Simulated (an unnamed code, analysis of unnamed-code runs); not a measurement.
**Na_Mo in Na2MoO4 (Fd-3m), charge −5**

One charge state (−5) of a antisite in Na2MoO4 (Fd-3m), run in a cell of 56 host atoms with 1 Mo taken out and 1 Na put in.

Method: plane-wave PAW DFT, PBEsol; relaxation and single points of a defect supercell at fixed charge in a uniform background, in the unnamed code.

**1. The structure**

The cell holds 56 atoms: 17 Na, 7 Mo and 32 O. Cell: a = 9.086 Å, b = 9.086 Å, c = 9.086 Å, α = 90.0°, β = 90.0°, γ = 90.0°. It derives from Na2MoO4 (space group Fd-3m). Nearest the centre at fractional (0.500, 0.500, 0.500): Na20 at 0.00 Å, O30 at 1.77 Å, O39 at 1.77 Å, O36 at 1.77 Å, O49 at 1.77 Å, O26 at 3.74 Å, O27 at 3.74 Å, O25 at 3.74 Å. The cell carries charge −5.

Known beforehand: the electronic dielectric constant, 2.94, and the static one, 6.43, from a response run on this crystal (DFPT, PBEsol) at that run's own cell.

The cell's shortest repeat is 9.1 Å.

The total moment is held at 2 μB.

**2. Relaxation, PBEsol**

Each atom starts 0.05 Å or so off its site in a random direction: a symmetric start keeps its symmetry, and would miss off-centre moves and Jahn–Teller distortions. Forces are taken at the zone centre alone. The cell holds 5 electrons more than the neutral one, with a uniform background that keeps it neutral on the whole. The moment is locked at 2 μB to get this spin state; other moments, where tried, are runs of their own.

Contents of qm5_M2.relax_smeared/input.yaml:

```yaml
crystal:
  lattice:
    - [9.08595436, 0.0, 0.0]
    - [0.0, 9.08595436, 0.0]
    - [0.0, 0.0, 9.08595436]
  atoms:
    - { symbol: Na, position: [0.125, 0.125, 0.125] }
    - { symbol: Na, position: [0.125, 0.625, 0.625] }
    - { symbol: Na, position: [0.625, 0.125, 0.625] }
    - { symbol: Na, position: [0.625, 0.625, 0.125] }
    - { symbol: Na, position: [0.125, 0.375, 0.375] }
    - { symbol: Na, position: [0.125, 0.875, 0.875] }
    - { symbol: Na, position: [0.625, 0.375, 0.875] }
    - { symbol: Na, position: [0.625, 0.875, 0.375] }
    - { symbol: Na, position: [0.375, 0.375, 0.125] }
    - { symbol: Na, position: [0.375, 0.875, 0.625] }
    - { symbol: Na, position: [0.875, 0.375, 0.625] }
    - { symbol: Na, position: [0.875, 0.875, 0.125] }
    - { symbol: Na, position: [0.375, 0.125, 0.375] }
    - { symbol: Na, position: [0.375, 0.625, 0.875] }
    - { symbol: Na, position: [0.875, 0.125, 0.875] }
    - { symbol: Na, position: [0.875, 0.625, 0.375] }
    - { symbol: Mo, position: [0.0, 0.0, 0.5] }
    - { symbol: Mo, position: [0.0, 0.5, 0.0] }
    - { symbol: Mo, position: [0.5, 0.0, 0.0] }
    - { symbol: Mo, position: [0.5, 0.5, 0.5] }
    - { symbol: Mo, position: [0.25, 0.25, 0.75] }
    - { symbol: Mo, position: [0.25, 0.75, 0.25] }
    - { symbol: Mo, position: [0.75, 0.25, 0.25] }
    - { symbol: Mo, position: [0.75, 0.75, 0.75] }
    - { symbol: O, position: [0.36275191, 0.36275191, 0.86275191] }
    - { symbol: O, position: [0.36275191, 0.86275191, 0.36275191] }
    - { symbol: O, position: [0.86275191, 0.36275191, 0.36275191] }
    - { symbol: O, position: [0.86275191, 0.86275191, 0.86275191] }
    - { symbol: O, position: [0.38724809, 0.11275191, 0.11275191] }
    - { symbol: O, position: [0.38724809, 0.61275191, 0.61275191] }
    - { symbol: O, position: [0.88724809, 0.11275191, 0.61275191] }
    - { symbol: O, position: [0.88724809, 0.61275191, 0.11275191] }
    - { symbol: O, position: [0.11275191, 0.11275191, 0.38724809] }
    - { symbol: O, position: [0.11275191, 0.61275191, 0.88724809] }
    - { symbol: O, position: [0.61275191, 0.11275191, 0.88724809] }
    - { symbol: O, position: [0.61275191, 0.61275191, 0.38724809] }
    - { symbol: O, position: [0.11275191, 0.38724809, 0.11275191] }
    - { symbol: O, position: [0.11275191, 0.88724809, 0.61275191] }
    - { symbol: O, position: [0.61275191, 0.38724809, 0.61275191] }
    - { symbol: O, position: [0.61275191, 0.88724809, 0.11275191] }
    - { symbol: O, position: [0.13724809, 0.13724809, 0.86275191] }
    - { symbol: O, position: [0.13724809, 0.63724809, 0.36275191] }
    - { symbol: O, position: [0.63724809, 0.13724809, 0.36275191] }
    - { symbol: O, position: [0.63724809, 0.63724809, 0.86275191] }
    - { symbol: O, position: [0.13724809, 0.36275191, 0.63724809] }
    - { symbol: O, position: [0.13724809, 0.86275191, 0.13724809] }
    - { symbol: O, position: [0.63724809, 0.36275191, 0.13724809] }
    - { symbol: O, position: [0.63724809, 0.86275191, 0.63724809] }
    - { symbol: O, position: [0.38724809, 0.38724809, 0.38724809] }
    - { symbol: O, position: [0.38724809, 0.88724809, 0.88724809] }
    - { symbol: O, position: [0.88724809, 0.38724809, 0.88724809] }
    - { symbol: O, position: [0.88724809, 0.88724809, 0.38724809] }
    - { symbol: O, position: [0.36275191, 0.13724809, 0.63724809] }
    - { symbol: O, position: [0.36275191, 0.63724809, 0.13724809] }
    - { symbol: O, position: [0.86275191, 0.13724809, 0.13724809] }
    - { symbol: O, position: [0.86275191, 0.63724809, 0.63724809] }
  supercell: [1, 1, 1]
  defects: [{ substitution: { at: 19, symbol: Na } }]
total_charge: -5
basis:
  ecutwfc: 420
  xc_grid: 2
hamiltonian:
  xc: pbesol
  pseudopotentials: { kind: paw, paw: { folder: soft_1 }, xc_functional: pbe }
kpoints:
  mp_grid: { grid: [1, 1, 1] }
magnetization:
  spin_polarized: true
  initial_magnetization: 2
  spin_locking: { lock_magnetization: hard }
scf:
  occupations: { method: fermi_dirac, width: 0.01 }
  max_iter: 60
output:
  forces: true
  charged_corrections: { epsilon: 2.94, static_epsilon: 6.43 }
relax:
  f_tol: 0.01
  max_steps: 80
  random_displacement: { amplitude: 0.05, seed: 4206 }
checkpoint:
  write: "../qm5_M2.relax_smeared.run"
  compress: false
  write_wavefunctions: true
  write_every: 100000
```

The run is started by

```console
> dft run input.yaml --threads 4 --pin off --max-ram 7536MiB --backend cpu --events-out ev --progress --plain --runs-dir out
```

Numbers of over 12 decimals in the logs are rounded to 6 here.

The log of the run:

```text
[... repeated set-up lines and file paths are left out, and long positions are rounded to six places ...]
Engine: dft, aarch64-unknown-linux-gnu
Pseudopotentials: kind: paw
Pseudopotential: Na, paw, valence charge 9, recommended cutoff 420 eV (normal), soft_1/Na.paw
Pseudopotential: Mo, paw, valence charge 14, recommended cutoff 420 eV (normal), soft_1/Mo.paw
Pseudopotential: O, paw, valence charge 6, recommended cutoff 420 eV (normal), soft_1/O.paw
Functional definition: PBEsol
  exchange = pbesol_x
  correlation = pbesol_c
Crystal: 56 atoms, lattice volume = 750.087 Å³
Basis set: ecut = 420 eV, 14771 PW (Γ), exchange–correlation on 128×128×128 points (8 copies of the dense FFT grid, shifted against one another)
Bands: 281, of which v1, the nominal top of the filled ones, is band 224 counted from 1 (223 counted from 0)
Symmetry: 1 space group operations
k-points: 1
Non-local potential: Na, projectors of the file, l = 0: 3, l = 1: 2, l = 2: 1
Non-local potential: Mo, projectors of the file, l = 0: 3, l = 1: 2, l = 2: 2, l = 3: 1
Non-local potential: O, projectors of the file, l = 0: 2, l = 1: 2, l = 2: 1
PAW form: soft (Blöchl's): semilocal exchange-correlation on the pseudo side does not see the compensation charge
PAW frozen core: Na, regenerated for the run's functional, and the local potential with it (the file was generated under x = pbe(κ = 0.804, μ = 0.219515), c = pbe(β = 0.066725))
PAW frozen core: Mo, regenerated for the run's functional, and the local potential with it (the file was generated under x = pbe(κ = 0.804, μ = 0.219515), c = pbe(β = 0.066725))
PAW frozen core: O, regenerated for the run's functional, and the local potential with it (the file was generated under x = pbe(κ = 0.804, μ = 0.219515), c = pbe(β = 0.066725))
PAW one-centre angular grid: Na, 110 points (default); XC on 64 Gauss nodes
PAW one-centre angular grid: Mo, 590 points (default); XC on 64 Gauss nodes
PAW one-centre angular grid: O, 110 points (default); XC on 64 Gauss nodes
Initial density: superposition of atomic densities (chi_scale 0.1, normalization cell, long waves kept (reshape's long-wave potential 0.33 eV rms))
Starting moments: Σ|m| = 2 μB on 56 of 56 sites
Initial wavefunctions: pseudopotential atomic-orbital guess
Functional: x = pbesol(κ = 0.804, μ = 0.123457), c = pbesol(β = 0.046)
SCF iter   1: F=—  HF=-77295.973526 eV  |F-HF|=—  |Δ(HF+E_count)|=         —  Δρ=5.31e-2 (↑5.29e-2 ↓5.31e-2)  dr2=2.21e2  dr2_m=4.13e-2  M=2.000 μB ∫|m|=2.002 μB  β_m=0.30  ethr=3.10e-3  ⟨swp⟩=6.0  Hψ=2336  notcnv=0
preconditioner: auto → Kerker (q_TF=auto, 2.504 Å⁻¹)  [metal: Δε(μ)=0.015 eV  Ē_g=11.845 eV  σ=0.010 eV  W_gap=0.35  n_scr=202 (ndim 8)  ℏωp=21.7 eV  f_vac=0.000  D(μ)=54.20/eV (n_scr^D=618)]
spin=Collinear: Kerker preconditioning applied to the charge; magnetization (m = ρ↑ − ρ↓) channel mixes plain (no charge-response kernel on spin).
SCF iter   2: F=—  HF=-77302.557027 eV  |F-HF|=—  |Δ(HF+E_count)|=    6.58e0  Δρ=3.78e-2 (↑3.78e-2 ↓3.71e-2)  dr2=1.38e2  dr2_m=2.26e-2  M=2.000 μB ∫|m|=2.010 μB  β_m=0.65  ethr=3.10e-3  ⟨swp⟩=3.0  Hψ=1024  notcnv=0  defer=100
SCF iter   3: F=—  HF=-77300.462202 eV  |F-HF|=—  |Δ(HF+E_count)|=    2.09e0  Δρ=1.75e-2 (↑1.75e-2 ↓1.67e-2)  dr2=1.45e1  dr2_m=1.16e-1  M=2.000 μB ∫|m|=2.059 μB  β_m=0.73  ethr=3.10e-3  ⟨swp⟩=4.0  Hψ=1243  notcnv=0  defer=100
SCF iter   4: F=—  HF=-77300.973141 eV  |F-HF|=—  |Δ(HF+E_count)|=   5.11e-1  Δρ=7.14e-3 (↑7.14e-3 ↓6.84e-3)  dr2=2.11e0  dr2_m=4.51e-2  M=2.000 μB ∫|m|=2.085 μB  β_m=0.81  ethr=3.10e-3  ⟨swp⟩=4.0  Hψ=1061  notcnv=0  defer=94
SCF iter   5: F=—  HF=-77301.538985 eV  |F-HF|=—  |Δ(HF+E_count)|=   5.66e-1  Δρ=3.65e-3 (↑3.42e-3 ↓3.65e-3)  dr2=4.52e-1  dr2_m=1.45e-2  M=2.000 μB ∫|m|=2.181 μB  β_m=0.89  ethr=4.72e-4  ⟨swp⟩=8.0  Hψ=1775  notcnv=0  defer=91
SCF iter   6: F=—  HF=-77301.563426 eV  |F-HF|=—  |Δ(HF+E_count)|=   2.44e-2  Δρ=2.18e-3 (↑2.18e-3 ↓1.45e-3)  dr2=1.12e-1  dr2_m=4.93e-3  M=2.000 μB ∫|m|=2.187 μB  β_m=0.85  ethr=1.01e-4  ⟨swp⟩=8.0  Hψ=1649  notcnv=0  defer=91
SCF iter   7: F=—  HF=-77301.583936 eV  |F-HF|=—  |Δ(HF+E_count)|=         —  Δρ=9.35e-4 (↑8.62e-4 ↓9.35e-4)  dr2=2.52e-2  dr2_m=2.03e-3  M=2.000 μB ∫|m|=2.218 μB  β_m=0.85  ethr=2.50e-5  ⟨swp⟩=14.5  Hψ=2165  notcnv=0  defer=84
SCF iter   8: F=—  HF=-77301.584617 eV  |F-HF|=—  |Δ(HF+E_count)|=   6.81e-4  Δρ=5.28e-4 (↑4.91e-4 ↓5.28e-4)  dr2=3.91e-3  dr2_m=1.09e-3  M=2.000 μB ∫|m|=2.241 μB  β_m=0.86  ethr=5.63e-6  ⟨swp⟩=3.0  Hψ=790  notcnv=0  defer=84
SCF iter   9: F=—  HF=-77301.585084 eV  |F-HF|=—  |Δ(HF+E_count)|=   4.67e-4  Δρ=4.11e-4 (↑2.81e-4 ↓4.11e-4)  dr2=1.56e-3  dr2_m=4.97e-4  M=2.000 μB ∫|m|=2.246 μB  β_m=0.93  ethr=8.73e-7  ⟨swp⟩=2.0  Hψ=991  notcnv=0  defer=84
SCF iter  10: F=—  HF=-77301.585291 eV  |F-HF|=—  |Δ(HF+E_count)|=   2.07e-4  Δρ=2.74e-4 (↑2.11e-4 ↓2.74e-4)  dr2=8.78e-4  dr2_m=1.76e-4  M=2.000 μB ∫|m|=2.251 μB  β_m=0.88  ethr=3.49e-7  ⟨swp⟩=2.0  Hψ=992  notcnv=0  defer=84
SCF iter  11: F=—  HF=-77301.585333 eV  |F-HF|=—  |Δ(HF+E_count)|=   4.13e-5  Δρ=1.18e-4 (↑9.09e-5 ↓1.18e-4)  dr2=1.59e-4  dr2_m=3.91e-5  M=2.000 μB ∫|m|=2.253 μB  β_m=0.87  ethr=1.96e-7  ⟨swp⟩=2.0  Hψ=778  notcnv=0  defer=84
SCF iter  12: F=—  HF=-77301.585358 eV  |F-HF|=—  |Δ(HF+E_count)|=   2.50e-5  Δρ=5.72e-5 (↑5.23e-5 ↓5.72e-5)  dr2=4.53e-5  dr2_m=1.20e-5  M=2.000 μB ∫|m|=2.253 μB  β_m=0.90  ethr=3.54e-8  ⟨swp⟩=2.0  Hψ=963  notcnv=0  defer=84
SCF iter  13: F=—  HF=-77301.585355 eV  |F-HF|=—  |Δ(HF+E_count)|=   2.38e-6  Δρ=2.77e-5 (↑2.77e-5 ↓2.66e-5)  dr2=1.30e-5  dr2_m=2.08e-6  M=2.000 μB ∫|m|=2.253 μB  β_m=0.89  ethr=1.01e-8  ⟨swp⟩=2.0  Hψ=958  notcnv=0  defer=84
SCF iter  14: F=—  HF=-77301.585356 eV  |F-HF|=—  |Δ(HF+E_count)|=   7.82e-7  Δρ=1.29e-5 (↑1.29e-5 ↓1.15e-5)  dr2=2.97e-6  dr2_m=4.52e-7  M=2.000 μB ∫|m|=2.253 μB  β_m=0.85  ethr=2.90e-9  ⟨swp⟩=2.0  Hψ=1006  notcnv=0  defer=84
SCF iter  15: F=—  HF=-77301.585356 eV  |F-HF|=—  |Δ(HF+E_count)|=   2.81e-7  Δρ=5.18e-6 (↑4.57e-6 ↓5.18e-6)  dr2=3.75e-7  dr2_m=8.85e-8  M=2.000 μB ∫|m|=2.253 μB  β_m=0.92  ethr=6.63e-10  ⟨swp⟩=2.0  Hψ=952  notcnv=0  defer=84
SCF iter  16: F=—  HF=-77301.585356 eV  |F-HF|=—  |Δ(HF+E_count)|=   9.61e-8  Δρ=1.00e-5 (↑9.26e-6 ↓1.00e-5)  dr2=2.99e-6  dr2_m=2.45e-7  M=2.000 μB ∫|m|=2.252 μB  β_m=0.89  ethr=8.38e-11  ⟨swp⟩=2.0  Hψ=961  notcnv=0  defer=84
SCF iter  17: F=-77301.585355 eV  HF=-77301.585356 eV  |F-HF|=1.04e-6  |Δ(HF+E_count)|=   8.26e-8  Δρ=9.65e-6 (↑3.26e-6 ↓9.65e-6)  dr2=1.25e-6  dr2_m=1.68e-7  M=2.000 μB ∫|m|=2.252 μB  ethr=8.38e-11  ⟨swp⟩=1.0  Hψ=1333  notcnv=0
[...]
SCF iter   2: F=—  HF=-77308.177370 eV  |F-HF|=—  |Δ(HF+E_count)|=   1.74e-3  Δρ=3.55e-5 (↑2.05e-5 ↓3.55e-5)  dr2=2.64e-5  dr2_m=2.03e-6  M=2.000 μB ∫|m|=2.124 μB  β_m=0.65  ethr=1.25e-8  ⟨swp⟩=1.5  Hψ=740  notcnv=0  defer=86
SCF iter   3: F=—  HF=-77308.177365 eV  |F-HF|=—  |Δ(HF+E_count)|=   4.40e-6  Δρ=2.06e-5 (↑7.46e-6 ↓2.06e-5)  dr2=8.89e-6  dr2_m=8.45e-7  M=2.000 μB ∫|m|=2.124 μB  β_m=0.82  ethr=5.89e-9  ⟨swp⟩=2.0  Hψ=665  notcnv=0  defer=86
SCF iter   4: F=—  HF=-77308.177364 eV  |F-HF|=—  |Δ(HF+E_count)|=   1.09e-6  Δρ=1.05e-5 (↑1.05e-5 ↓1.02e-5)  dr2=1.99e-6  dr2_m=3.20e-7  M=2.000 μB ∫|m|=2.124 μB  β_m=0.88  ethr=1.98e-9  ⟨swp⟩=2.0  Hψ=674  notcnv=0  defer=86
SCF iter   5: F=—  HF=-77308.177365 eV  |F-HF|=—  |Δ(HF+E_count)|=   6.47e-7  Δρ=7.02e-6 (↑7.02e-6 ↓5.29e-6)  dr2=8.01e-7  dr2_m=1.41e-7  M=2.000 μB ∫|m|=2.124 μB  β_m=0.94  ethr=4.43e-10  ⟨swp⟩=2.0  Hψ=947  notcnv=0  defer=86
SCF iter   6: F=—  HF=-77308.177365 eV  |F-HF|=—  |Δ(HF+E_count)|=   1.88e-7  Δρ=3.05e-6 (↑3.05e-6 ↓2.85e-6)  dr2=2.69e-7  dr2_m=3.01e-8  M=2.000 μB ∫|m|=2.124 μB  β_m=0.97  ethr=1.79e-10  ⟨swp⟩=2.0  Hψ=1002  notcnv=0  defer=86
SCF iter   7: F=—  HF=-77308.177365 eV  |F-HF|=—  |Δ(HF+E_count)|=   1.83e-8  Δρ=3.03e-6 (↑1.13e-6 ↓3.03e-6)  dr2=1.24e-7  dr2_m=1.72e-8  M=2.000 μB ∫|m|=2.124 μB  β_m=0.99  ethr=6.01e-11  ⟨swp⟩=2.0  Hψ=941  notcnv=0  defer=86
SCF iter   8: F=—  HF=-77308.177365 eV  |F-HF|=—  |Δ(HF+E_count)|=   4.96e-9  Δρ=1.83e-6 (↑1.47e-6 ↓1.83e-6)  dr2=4.77e-8  dr2_m=6.99e-9  M=2.000 μB ∫|m|=2.124 μB  β_m=0.99  ethr=2.77e-11  ⟨swp⟩=2.0  Hψ=762  notcnv=0  defer=86
SCF iter   9: F=—  HF=-77308.177365 eV  |F-HF|=—  |Δ(HF+E_count)|=   2.88e-9  Δρ=1.33e-6 (↑5.49e-7 ↓1.33e-6)  dr2=1.46e-8  dr2_m=3.62e-9  M=2.000 μB ∫|m|=2.124 μB  β_m=1.00  ethr=1.06e-11  ⟨swp⟩=2.0  Hψ=762  notcnv=0  defer=86
SCF iter  10: F=—  HF=-77308.177365 eV  |F-HF|=—  |Δ(HF+E_count)|=   4.86e-9  Δρ=9.58e-7 (↑4.97e-7 ↓9.58e-7)  dr2=7.36e-9  dr2_m=2.20e-9  M=2.000 μB ∫|m|=2.124 μB  β_m=1.00  ethr=3.26e-12  ⟨swp⟩=2.0  Hψ=762  notcnv=0  defer=86
SCF iter  11: F=—  HF=-77308.177365 eV  |F-HF|=—  |Δ(HF+E_count)|=   3.99e-9  Δρ=3.50e-6 (↑8.30e-7 ↓3.50e-6)  dr2=1.42e-7  dr2_m=2.19e-8  M=2.000 μB ∫|m|=2.124 μB  β_m=1.00  ethr=1.64e-12  ⟨swp⟩=2.0  Hψ=1004  notcnv=0  defer=86
SCF iter  12: F=—  HF=-77308.177365 eV  |F-HF|=—  |Δ(HF+E_count)|=  4.66e-10  Δρ=4.56e-6 (↑4.73e-7 ↓4.56e-6)  dr2=2.35e-7  dr2_m=3.62e-8  M=2.000 μB ∫|m|=2.124 μB  β_m=1.00  ethr=1.64e-12  ⟨swp⟩=2.0  Hψ=674  notcnv=0  defer=86
SCF iter  13: F=-77308.177365 eV  HF=-77308.177365 eV  |F-HF|=4.04e-8  |Δ(HF+E_count)|=   1.08e-9  Δρ=2.03e-6 (↑3.23e-7 ↓2.03e-6)  dr2=4.88e-8  dr2_m=7.30e-9  M=2.000 μB ∫|m|=2.124 μB  ethr=1.64e-12  ⟨swp⟩=1.0  Hψ=1244  notcnv=0
SCF 8 converged in 13 iterations: F = -77308.177365 eV  dr2 = 4.88e-8
relax step   8: F+E_penalty+E_count = -77308.17736508 eV  Δ(F+E_penalty+E_count) = -1.432e-5 eV  max|allowed force component| = 1.208e-3 eV/Å  Δτ_max = 0.0010 Å  (13 SCF iters, accepted)
NSCF: frozen V_eff on 1 k-points
the band table was solved once a step of the walk had ended and its energy, with any forces and stress, was formed, with the checks that follow a solve (2106 applications of the Hamiltonian). They found nothing against the state; [...]
SCF converged after 13 iterations
Stability checked in part: among states of this total moment the steps that led to this state did not find it unstable. No probe was made; neither looks for a lower state of another moment (fixed_total_moment; see scf.lower_state_search)
Magnetization: 2.0000 μB (225.0000 up, 223.0000 down)
Absolute magnetization: 2.1289 μB (∫|ρ↑−ρ↓|, with the PAW one-centre terms)
Spin contamination: 0.0077 ħ² per cell (⟨S²⟩ above its minimum at these occupations)
Per-site moments (μB) at R_I (Å): [(0.000588973, 0.961449), (0.00143237, 0.866836), (0.00148125, 0.865019), [... 53 left out ...]
Free energy (F): -77308.177365 eV
Harris-Foulkes:  -77308.177365 eV  (|F-HF|=4.04e-8)
Internal energy: -77308.146235 eV  (E = F + TS)
E sigma→0 (E₀):  -77308.161800 eV
Entropy (-TS):   -0.031130 eV (-0.556 meV/atom)
Fermi energy:    7.241242 (↑ 7.755863, ↓ 6.727280) eV
--- Per-component energies (eV) ---
  E_band       = -5566.241924
  E_kinetic    = 10311.830057
  E_local      = -44427.018165  (includes V_loc(G=0)·N_el)
  E_nonlocal   = 7478.964462
  E_hartree    = 15252.513802
  E_xc         = -4141.474228
  E_vxc        = -5280.200762  (∫ρ·V_xc dr)
  E_paw        = -31911.095655  (= ΣΔE_a)
  E_vpaw       = -4154.870539  (= ΣTr[D̂ρ^β])
  E_aug_tail   = 0.025522  (compensation charges beyond the density's cutoff)
  E_ewald      = -29875.416137
  E_core_change = 3.524108  (= ΣΔE_core)
  E_smearing   = -0.031130  (= −TS)
  E_closure    = -0.000000  (closes the sum)
  E_deformation_potential = -67.993457  (in the stress; not in F)
  Σ components = -77308.177365   (vs F -77308.177365, Δ=0.00e0)
--- Forces (eV/Å), atoms counted from 1 ---
  atom   1  Na    -0.00022032     0.00047767    -0.00009408
  atom   2  Na    -0.00003980     0.00075285     0.00052180
  [... 17 atoms left out ...]
  atom  20  Na     0.00022830    -0.00021933    -0.00013707
  [... 4 atoms left out ...]
  atom  25  O      0.00014206     0.00049135     0.00081997
  atom  26  O      0.00004156     0.00032834     0.00048461
  atom  27  O     -0.00063010    -0.00077395    -0.00098572
  [... 2 atoms left out ...]
  atom  30  O      0.00071194    -0.00071802    -0.00104630
  [... 5 atoms left out ...]
  atom  36  O      0.00029520     0.00011923    -0.00018685
  [... 2 atoms left out ...]
  atom  39  O      0.00021866    -0.00012128     0.00013465
  [... 3 atoms left out ...]
  atom  43  O      0.00000771     0.00000115     0.00011895
  [... 4 atoms left out ...]
  atom  48  O      0.00020119     0.00002501    -0.00027895
  atom  49  O      0.00005751    -0.00028722    -0.00007845
  [... 7 atoms left out ...]
  max |Σ_I F_I| component: 2.40e-5 eV/Å
--- Charged-cell corrections in eV (Makov–Payne, q = -5.000 e, ε = 6.430) ---
  F (periodic)     = -77308.177365  (uncorrected; the corrections below are reported, never added to it)
  E_corr1          = +8.741484  (monopole, q²α_M/2εL)
  F Makov-Payne    = -77299.435881  (F + E_corr1; no measured alignment; for a localised charge, not one spread in a band: unchecked)
  no potential alignment in this run, which stands beside a crystal: run the host's input off dft write-host-input, and read the two finished runs by dft place-levels (neither reads a slab, a wire or a sheet, whose cell leaves a vacuum)
--- Band table (eV) ---
  k-point 0 ↑: bands = ["-56.7647", "-56.7639", "-56.7639", "-56.7639", [... 273 left out ...] "13.8231", "14.0552", "14.2317", "14.2331"]
  k-point 0 ↓: bands = ["-56.6770", "-56.6759", "-56.6758", "-56.6758", [... 273 left out ...] "13.8497", "14.0672", "14.2563", "14.2565"]
--- Relaxed structure (8 steps of the walk, 8 accepted, 0 SCFs on fresh bases) ---
  F+E_penalty+E_count = -77308.17736508 eV   max|allowed force component| = 1.208e-3 eV/Å
  atoms:
    - { symbol: Na, position: [0.129277, 0.129318, 0.129109] }
    - { symbol: Na, position: [0.129996, 0.621974, 0.620535] }
    [... 17 atoms left out ...]
    - { symbol: Na, position: [0.499388, 0.499506, 0.499390] }
    [... 4 atoms left out ...]
    - { symbol: O, position: [0.355620, 0.356408, 0.872805] }
    - { symbol: O, position: [0.355951, 0.872487, 0.355785] }
    - { symbol: O, position: [0.872910, 0.356469, 0.355512] }
    [... 2 atoms left out ...]
    - { symbol: O, position: [0.359756, 0.640936, 0.639039] }
    [... 5 atoms left out ...]
    - { symbol: O, position: [0.639052, 0.640889, 0.359733] }
    [... 2 atoms left out ...]
    - { symbol: O, position: [0.639061, 0.358053, 0.638967] }
    [... 3 atoms left out ...]
    - { symbol: O, position: [0.642969, 0.126451, 0.355823] }
    [... 4 atoms left out ...]
    - { symbol: O, position: [0.642984, 0.872480, 0.642853] }
    - { symbol: O, position: [0.359778, 0.358074, 0.359732] }
    [... 7 atoms left out ...]
```

Run time: 2.7 min. Hardware: 4 threads of Arm Neoverse V2, shared host; peak memory 1.5 GiB.

Step by step:

```csv
step,energy less that of the first step (eV),largest force component (eV/Å)
1,0.0000,4.2208
2,-4.5293,2.4580
3,-6.3697,0.6709
4,-6.5890,0.0377
5,-6.5914,0.0157
6,-6.5915,0.0209
7,-6.5920,0.0032
8,-6.5920,0.0012
```

The atoms that moved most (Å, from the sites as typed, ahead of the random displacement, the mean shift of all atoms taken out):

| atom | dx | dy | dz | length |
| --- | --- | --- | --- | --- |
| O30 | -0.245 | 0.261 | 0.245 | 0.434 |
| O49 | -0.245 | -0.260 | -0.244 | 0.433 |
| O39 | 0.244 | -0.260 | 0.244 | 0.432 |
| O36 | 0.244 | 0.261 | -0.244 | 0.432 |
| O42 | -0.098 | 0.053 | -0.060 | 0.126 |
| O45 | -0.097 | -0.053 | 0.060 | 0.126 |
| O25 | -0.060 | -0.053 | 0.097 | 0.126 |
| O44 | 0.060 | 0.052 | 0.097 | 0.126 |

The largest force component ends at 0.0012 eV/Å, within the tolerance of 0.01 eV/Å. The energy fell by 6.59 eV, counted from the randomly displaced start.

Neighbours of Na20 at the end:

```csv
atom,distance (Å)
O49,2.207
O36,2.207
O39,2.207
O30,2.207
Na2,3.703
Na14,3.704
Na9,3.704
Na7,3.704
Na11,3.705
Na16,3.705
Na5,3.705
Na4,3.705
Na10,3.719
Na13,3.720
Na8,3.720
Na3,3.720
```

(Continued in part 2 of 2.)

[Logs are printed without paths, hosts, clocks, repeated set-up lines and the standing remarks that a program may print on its own settings, such as how far it seeks lower states.]

[Hosts, paths, dates, database ids (printed as entryN), source tags and the programs' standing remarks are cut or masked in the printed files.]

[A defect's name tells the site on which it was built; relaxed atoms can leave that site.]

[For some hosts the program warned that the k-mesh of the response run may be too coarse for force constants and the static dielectric constant; such warnings are not shown here.]
